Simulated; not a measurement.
# Doping TiC (Fm-3m) with electrons and holes, part 3 of 7

How do λ and ρ of TiC (Fm-3m) move with the band filling?

DFT PBE, scalar-relativistic, plane waves, PAW; PAW set soft_1.

So far, coupling constant λ: step 3 (electron–phonon run: q 4×4×4, k 12×12×12, scattering …) 0.207. Also resistivity at 300 K (μΩ cm): step 3 14.3. The relaxed cell has a = 4.333 Å (conventional setting).

## 4. Resistivity: 0.1 holes added a cell on a uniform background

Added charge moves the Fermi level through the bands.

Contents of input.yaml:

```yaml
crystal:
  lattice:
    - [0.0, 2.1662575828, 2.1662575828]
    - [2.1662575828, 0.0, 2.1662575828]
    - [2.1662575828, 2.1662575828, 0.0]
  atoms:
    - { symbol: Ti, position: [0.0, 0.0, 0.0] }
    - { symbol: C, position: [0.5, 0.5, 0.5] }
total_charge: 0.1
kpoints:
  mp_grid: { grid: [12, 12, 12] }
hamiltonian:
  xc: pbe
  pseudopotentials: { kind: paw, paw: { folder: soft_1 } }
scf:
  occupations: { method: methfessel_paxton, width: 0.2 }
output:
  eigenvalues: true
phonons:
  method: dfpt
  qmesh: [4, 4, 4]
  temperatures: { t_max: 1000, t_step: 50 }
  qpath:
    path:
      - [[0.0, 0.0, 0.0], [0.5, 0.0, 0.5], [0.625, 0.25, 0.625]]
      - [[0.375, 0.375, 0.75], [0.0, 0.0, 0.0], [0.5, 0.5, 0.5], [0.5, 0.25, 0.75], [0.5, 0.0, 0.5]]
    npoints: 10
  electrical_resistivity:
    mesh: [16, 16, 16]
    temperatures: [50.0, 80.0, 100.0, 150.0, 200.0, 273.0, 300.0, 400.0, 500.0, 600.0]
  superconductivity: { mesh: [16, 16, 16], eliashberg_equations: false }
```

The run is started by

```console
> dft run input.yaml --threads 8 --pin off --max-ram 20480MiB --backend cpu --events-out ev --progress --plain --runs-dir out
```

Numbers of over 12 decimals in the logs are rounded to 6 here.

What it wrote:

```text
[...]
Crystal: 2 atoms, lattice volume = 20.331 Å³
Basis set: ecut = 420 eV, 411 PW (Γ), exchange–correlation on 48×48×48 points (8 copies of the dense FFT grid, shifted against one another)
Bands: 12, of which v1, the nominal top of the filled ones, is band 8 counted from 1 (7 counted from 0)
Symmetry: 48 space group operations
k-points: 72 of 1728
[...]
SCF iter   1: F=—  HF=-2754.474630 eV  |F-HF|=—  |Δ(HF+E_count)|=         —  Δρ=1.23e-1  dr2=4.07e0  ethr=3.10e-3  ⟨swp⟩=4.2  Hψ=4029  notcnv=0
[...]
SCF iter   8: F=-2753.717292 eV  HF=-2753.717292 eV  |F-HF|=9.09e-13  |Δ(HF+E_count)|=   1.26e-9  S|Δr|=    0.00e0  Δρ=2.10e-7  dr2=4.30e-12  ethr=1.00e-12  ⟨swp⟩=4.3  Hψ=3941  notcnv=0
SCF 1 converged in 8 iterations: F = -2753.717292 eV  dr2 = 4.30e-12
[...]
SCF iter   1: F=—  HF=-2754.474630 eV  |F-HF|=—  |Δ(HF+E_count)|=         —  Δρ=1.23e-1  dr2=4.07e0  ethr=3.10e-3  ⟨swp⟩=4.2  Hψ=4029  notcnv=0
[...]
SCF iter   8: F=-2753.717292 eV  HF=-2753.717292 eV  |F-HF|=9.09e-13  |Δ(HF+E_count)|=   1.26e-9  S|Δr|=    0.00e0  Δρ=2.10e-7  dr2=4.30e-12  ethr=1.00e-12  ⟨swp⟩=1.9  Hψ=2712  notcnv=0
SCF 2 converged in 8 iterations: F = -2753.717292 eV  dr2 = 4.30e-12
[...]
SCF converged after 8 iterations
[...]
Free energy (F): -2753.717292 eV
[...]
Internal energy: -2753.716534 eV  (E = F + TS)
E sigma→0 (E₀):  -2753.717102 eV
Entropy (-TS):   -0.000758 eV (-0.379 meV/atom)
Fermi energy:    14.255172 eV
[...]
--- Band table (eV; the first three rows and the last of 72) ---
  k-point 0: bands = [... 4 lower, 2.2410, 15.3177, 15.3177, 15.3177, 16.2794, 16.2794, 16.2794, 16.3230]
  k-point 1: bands = [... 4 lower, 2.3968, 14.6048, 14.8635, 14.8635, 15.6272, 15.6272, 16.6397, 17.6550]
  k-point 2: bands = [... 4 lower, 2.8471, 13.3191, 13.8095, 13.8095, 15.9040, 15.9040, 17.0521, 19.0718]
  k-point 71: bands = [... 4 lower, 5.0878, 11.4923, 11.4923, 11.9123, 17.3986, 17.3986, 18.1230, 19.6948]
[...]
ASR residual: 1.649e-4 → 0.000e0 eV/Å²; symmetrization residual: 3.715e-8 eV/Å²
  ASR residual per site (eV/Å²): 5.80e-5 1.65e-4
  Γ frequencies (cm⁻¹): 0.00 0.00 0.00 498.01 498.01 498.01
--- Phonons (arbitrary-q DFPT): 8 irreducible q on the 4×4×4 mesh ---
[...]
interpolated dispersion: 62 rows × 6 modes
[...]
--- Electrical resistivity: potentials and phonons of a 4×4×4 supercell ---
[...]
at the Fermi level of each mesh (of a tensor a third of its trace):
[...]
16×16×16                     0.1604              3.8685    0.1739    0.1853          51.682
          8×8×8                     0.1681              3.5231    0.1795    0.1933          52.162
          4×4×4                     0.7551              2.7324    0.6597    0.8709          53.501
  resistivity on the deck's mesh, µΩ·cm:
[...]
50.00     3.3844e-2              no     3.3844e-2     3.3844e-2     3.3844e-2       5.5180e-2         4.8831e-2
     80.00     2.2149e-1              no     2.2149e-1     2.2149e-1     2.2149e-1       3.2253e-1         2.5703e-1
    100.00     4.9951e-1              no     4.9951e-1     4.9951e-1     4.9951e-1       6.8287e-1         5.4870e-1
    150.00      1.8453e0              no      1.8453e0      1.8453e0      1.8453e0        2.3020e0          1.9230e0
    200.00      4.0640e0              no      4.0640e0      4.0640e0      4.0640e0        4.7573e0          4.1642e0
    273.00      8.2373e0              no      8.2373e0      8.2373e0      8.2373e0        9.0491e0          8.3341e0
    300.00      9.8965e0              no      9.8965e0      9.8965e0      9.8965e0        1.0708e1          9.9810e0
    400.00      1.6061e1              no      1.6061e1      1.6061e1      1.6061e1        1.6833e1          1.6075e1
    500.00      2.1995e1              no      2.1995e1      2.1995e1      2.1995e1        2.2776e1          2.1929e1
    600.00      2.7683e1              no      2.7683e1      2.7683e1      2.7683e1        2.8535e1          2.7537e1
[...]
Hall coefficient in a weak field at 50 K (a third of the trace): 1.175e-9 m³/C (as a tensor it moves by 17.5 % between the two finest meshes); by each state's relaxation time: 1.191e-9 m³/C; by a constant relaxation time: 8.437e-10 m³/C
[...]
vibrations of 64 cells: unjudged by the run; compare a larger repeat
[...]
--- Superconductivity: potentials and phonons of a 4×4×4 supercell ---
[...]
mesh         λ    ħω_log (meV)  μ* declared at (meV)
       16×16×16    0.1739          51.682               58.996
          8×8×8    0.1795          52.162               58.517
          4×4×4    0.6597          53.501               59.289
  λ by the species' shares of the modes' patterns: Ti 0.0722, C 0.1017
[...]
0.08      0.000         0.000             -             -             -             -              -
      0.10      0.000         0.000             -             -             -             -              -
      0.12      0.000         0.000             -             -             -             -              -
      0.13      0.000         0.000             -             -             -             -              -
      0.14      0.000         0.000             -             -             -             -              -
      0.16          -             -             -             -             -             -              -
      0.20          -             -             -             -             -             -              -
[...]
vibrations of 64 cells: unjudged by the run; compare a larger repeat
[...]
```

The job ended after 1.9 min (8 threads of AMD EPYC 9B14 (Zen 4), shared host; peak memory 4.2 GiB; 14 min of CPU time).

This step gave:

```yaml
zero_point_energy: 0.1635 eV/cell
highest_frequency_solved_or_plainly_interpolated: 712.1 cm⁻¹
debye_temperature_second_moment: 866 K
resistivity_at_300_k: 9.897 μΩ cm
coupling_constant_lambda: 0.1739
density_of_states_at_the_fermi_level: 0.1604 states/eV a spin and cell
log_mean_phonon_energy_omega_log: 51.68 meV
transport_coupling_constant_lambda_tr: 0.1853, 0.1853, 0.1853 (xx, yy, zz)
drude_plasma_energy: 3.868, 3.868, 3.868 eV (xx, yy, zz)
resistivity_times_mean_free_path: 21.77, 21.77, 21.77 × 10⁻¹⁶ Ω m² (xx, yy, zz)
second_moment_phonon_energy_omega: 59.00 meV
coupling_lambda_by_branch: 0.0225, 0.0211, 0.0246, 0.0284, 0.035, 0.0424 (branches by rank of frequency)
```

Some points of the scattering mesh along the symmetry lines, up to three branches each (those of largest λ), at most 39 rows; the frequencies are those of the scattering step, which can differ from the solved and plainly interpolated ones; single rows converge slowly. Mode couplings:

```
    q1      q2      q3  branch  ħω (meV)       λ_q  half width (meV)
  0.25       0    0.25       4     63.95    0.0938             0.193
  0.25       0    0.25       5     63.95    0.0938             0.193
  0.25       0    0.25       6     79.05    0.0819             0.258
0.4375       0  0.4375       1     35.21     0.146             0.091
0.4375       0  0.4375       2     35.21     0.146             0.091
0.4375       0  0.4375       6     73.67     0.139             0.379
 0.375   0.375    0.75       2      42.7    0.0113            0.0103
 0.375   0.375    0.75       3     44.55    0.0378            0.0378
 0.375   0.375    0.75       6      76.9    0.0247            0.0736
 0.125   0.125    0.25       3     30.52     0.101            0.0473
 0.125   0.125    0.25       4      63.6    0.0985             0.201
 0.125   0.125    0.25       6     72.71     0.243             0.646
0.0625  0.0625  0.0625       4     62.33     0.245              0.48
0.0625  0.0625  0.0625       5     62.33     0.245              0.48
0.0625  0.0625  0.0625       6     63.38     0.333             0.674
0.3125  0.3125  0.3125       3     44.69   0.00191           0.00192
0.3125  0.3125  0.3125       4      67.9   4.62e-4           0.00107
0.3125  0.3125  0.3125       6     83.52    0.0042            0.0148
   0.5  0.4375  0.5625       3     53.91  4.50e-11          6.59e-11
   0.5  0.4375  0.5625       5     70.29  2.26e-11          5.63e-11
   0.5  0.4375  0.5625       6     86.82  2.56e-11          9.74e-11
   0.5    0.25    0.75       1     40.94    0.0187            0.0158
   0.5    0.25    0.75       4     70.74    0.0255            0.0644
   0.5    0.25    0.75       5     70.74    0.0255            0.0644
   0.5       0     0.5       1     35.82     0.164             0.106
   0.5       0     0.5       2     35.82     0.164             0.106
   0.5       0     0.5       6      73.2     0.261             0.706
```

By its own test the run is not converged in the mesh. λ = 0.174 and 9.90 μΩ cm at 300 K, against 0.207 and 14.3 in the neutral cell (-16.2 % and -30.6 %). The run's own test puts 41 % between its two finest meshes on the component of the resistivity at 300 K that moves most, more than that change; on the next coarser mesh the mean ρ changes by -17.7 % between the two runs, against -30.6 % on the finest.

## 5. Electron–phonon run: 0.1 electrons added a cell on a uniform background

Added charge moves the Fermi level through the bands.

input.yaml, as its differences from that of step 4:

```diff
@@ -8,3 +8,3 @@
     - { symbol: C, position: [0.5, 0.5, 0.5] }
-total_charge: 0.1
+total_charge: -0.1
 kpoints:
```

What it wrote:

```text
[...]
Crystal: 2 atoms, lattice volume = 20.331 Å³
Basis set: ecut = 420 eV, 411 PW (Γ), exchange–correlation on 48×48×48 points (8 copies of the dense FFT grid, shifted against one another)
Bands: 13, of which v1, the nominal top of the filled ones, is band 8 counted from 1 (7 counted from 0)
Symmetry: 48 space group operations
k-points: 72 of 1728
[...]
SCF iter   1: F=—  HF=-2752.184273 eV  |F-HF|=—  |Δ(HF+E_count)|=         —  Δρ=1.60e-1  dr2=6.79e0  ethr=3.10e-3  ⟨swp⟩=4.4  Hψ=4369  notcnv=0
[...]
SCF iter   8: F=-2750.796468 eV  HF=-2750.796468 eV  |F-HF|=2.27e-12  |Δ(HF+E_count)|=  5.55e-10  S|Δr|=    0.00e0  Δρ=1.92e-7  dr2=5.28e-12  ethr=1.00e-12  ⟨swp⟩=6.7  Hψ=4540  notcnv=0
the search or the solves at the SCF's close seem to have found levels that the self-consistency loop had missed (the run counts 1). By its estimate they hold under 1e-12 electrons; where the run keeps them, the occupations were computed again with them
SCF 1 converged in 8 iterations: F = -2750.796468 eV  dr2 = 5.28e-12
[...]
SCF iter   1: F=—  HF=-2752.184273 eV  |F-HF|=—  |Δ(HF+E_count)|=         —  Δρ=1.60e-1  dr2=6.79e0  ethr=3.10e-3  ⟨swp⟩=4.4  Hψ=4369  notcnv=0
[...]
SCF iter   8: F=-2750.796468 eV  HF=-2750.796468 eV  |F-HF|=2.73e-12  |Δ(HF+E_count)|=  5.55e-10  S|Δr|=    0.00e0  Δρ=1.91e-7  dr2=5.28e-12  ethr=1.00e-12  ⟨swp⟩=1.9  Hψ=2689  notcnv=0
SCF 2 converged in 8 iterations: F = -2750.796468 eV  dr2 = 5.28e-12
[...]
SCF converged after 8 iterations
[...]
Free energy (F): -2750.796468 eV
[...]
Internal energy: -2750.796849 eV  (E = F + TS)
E sigma→0 (E₀):  -2750.796564 eV
Entropy (-TS):   0.000381 eV (0.191 meV/atom)
Fermi energy:    14.906998 eV
[...]
--- Band table (eV; the first three rows and the last of 72) ---
  k-point 0: bands = [... 4 lower, 2.1986, 15.3104, 15.3104, 15.3104, 16.3014, 16.3014, 16.3014, 16.3552, ... 1 higher]
  k-point 1: bands = [... 4 lower, 2.3558, 14.5958, 14.8714, 14.8714, 15.6347, 15.6347, 16.6573, 17.6898, ... 1 higher]
  k-point 2: bands = [... 4 lower, 2.8099, 13.3004, 13.8178, 13.8178, 15.9106, 15.9106, 17.0662, 19.1162, ... 1 higher]
  k-point 71: bands = [... 4 lower, 5.0902, 11.4476, 11.4476, 11.9041, 17.4207, 17.4207, 18.1673, 19.7640, ... 1 higher]
[...]
ASR residual: 1.301e-4 → 0.000e0 eV/Å²; symmetrization residual: 4.358e-8 eV/Å²
  ASR residual per site (eV/Å²): 1.30e-4 1.62e-5
  Γ frequencies (cm⁻¹): 0.00 0.00 0.00 527.95 527.95 527.95
--- Phonons (arbitrary-q DFPT): 8 irreducible q on the 4×4×4 mesh ---
[...]
interpolated dispersion: 62 rows × 6 modes
[...]
--- Electrical resistivity: potentials and phonons of a 4×4×4 supercell ---
[...]
at the Fermi level of each mesh (of a tensor a third of its trace):
[...]
16×16×16                     0.1744              4.1491    0.2644    0.3015          47.368
          8×8×8                     0.1629              3.5840    0.2380    0.2597          47.938
          4×4×4                    11.2938              2.2110    0.3001   20.5071          48.850
  resistivity on the deck's mesh, µΩ·cm:
[...]
50.00     6.1556e-2              no     6.1556e-2     6.1556e-2     6.1556e-2       1.2419e-1         6.7897e-2
     80.00     4.3796e-1              no     4.3796e-1     4.3796e-1     4.3796e-1       6.8860e-1         4.2019e-1
    100.00     9.5210e-1              no     9.5210e-1     9.5210e-1     9.5210e-1        1.3385e0         8.7906e-1
    150.00      3.0895e0              no      3.0895e0      3.0895e0      3.0895e0        3.8118e0          2.7748e0
    200.00      6.2145e0              no      6.2145e0      6.2145e0      6.2145e0        7.1889e0          5.5512e0
    273.00      1.1808e1              no      1.1808e1      1.1808e1      1.1808e1        1.2866e1          1.0490e1
    300.00      1.4009e1              no      1.4009e1      1.4009e1      1.4009e1        1.5045e1          1.2425e1
    400.00      2.2202e1              no      2.2202e1      2.2202e1      2.2202e1        2.3128e1          1.9630e1
    500.00      3.0172e1              no      3.0172e1      3.0172e1      3.0172e1        3.1078e1          2.6657e1
    600.00      3.7893e1              no      3.7893e1      3.7893e1      3.7893e1        3.8892e1          3.3491e1
[...]
vibrations of 64 cells: unjudged by the run; compare a larger repeat
[...]
--- Superconductivity: potentials and phonons of a 4×4×4 supercell ---
[...]
mesh         λ    ħω_log (meV)  μ* declared at (meV)
       16×16×16    0.2644          47.368               55.909
          8×8×8    0.2380          47.938               56.042
          4×4×4    0.3001          48.850               56.474
  λ by the species' shares of the modes' patterns: Ti 0.1239, C 0.1405
[...]
0.08      0.212         0.214             -             -             -             -              -
      0.10      0.064         0.064             -             -             -             -              -
      0.12      0.012         0.012             -             -             -             -              -
      0.13      0.004         0.004             -             -             -             -              -
      0.14      0.001         0.001             -             -             -             -              -
      0.16      0.000         0.000             -             -             -             -              -
      0.20      0.000         0.000             -             -             -             -              -
[...]
vibrations of 64 cells: unjudged by the run; compare a larger repeat
[...]
```

The job ended after 84 s (8 threads; peak memory 3.3 GiB; 9.9 min of CPU time).

Numbers from this step:

| Quantity | Value |
| --- | --- |
| zero point energy | 0.1627 eV/cell |
| highest frequency, solved or plainly interpolated | 718.5 cm⁻¹ |
| Debye temperature (second moment) | 867 K |
| resistivity at 300 K | 14.01 μΩ cm |
| coupling constant λ | 0.2644 |
| density of states at the Fermi level | 0.1744 states/eV a spin and cell |
| log mean phonon energy ħω_log | 47.37 meV |
| transport coupling constant λ_tr | 0.3015, 0.3015, 0.3015 (xx, yy, zz) |
| Drude plasma energy | 4.149, 4.149, 4.149 eV (xx, yy, zz) |
| resistivity times mean free path | 18.03, 18.03, 18.03 × 10⁻¹⁶ Ω m² (xx, yy, zz) |
| second-moment phonon energy ħω₂ | 55.91 meV |
| coupling λ by branch | 0.0481, 0.0409, 0.0337, 0.0451, 0.054, 0.0426 (branches by rank of frequency) |

Phonon-limited, linearised Boltzmann equation on a 16x16x16 mesh. Table of resistivity, along x by temperature:

```
temperature (K)  resistivity, along x (μΩ cm)
             50                        0.0616
             80                         0.438
            100                         0.952
            150                          3.09
            200                          6.21
            273                          11.8
            300                          14.0
            400                          22.2
            500                          30.2
            600                          37.9
```

By its own test the run is not converged in the mesh. λ = 0.264 and 14.0 μΩ cm at 300 K, against 0.207 and 14.3 in the neutral cell (+27.5 % and -1.8 %). The run's own test puts 14 % between its two finest meshes on the component of the resistivity at 300 K that moves most, more than that change; on the next coarser mesh the mean ρ changes by -5.9 % between the two runs, against -1.8 % on the finest. By the run's own test λ moves by 10 % between its two finest scattering meshes.

(Part 3 of 7 ends here.)

[Logs are printed without paths, hosts, clocks, repeated set-up lines and the standing remarks that a program may print on its own settings, such as how far it seeks lower states.]

[Hosts, paths, dates, database ids (printed as entryN), source tags and the programs' standing remarks are cut or masked in the printed files.]
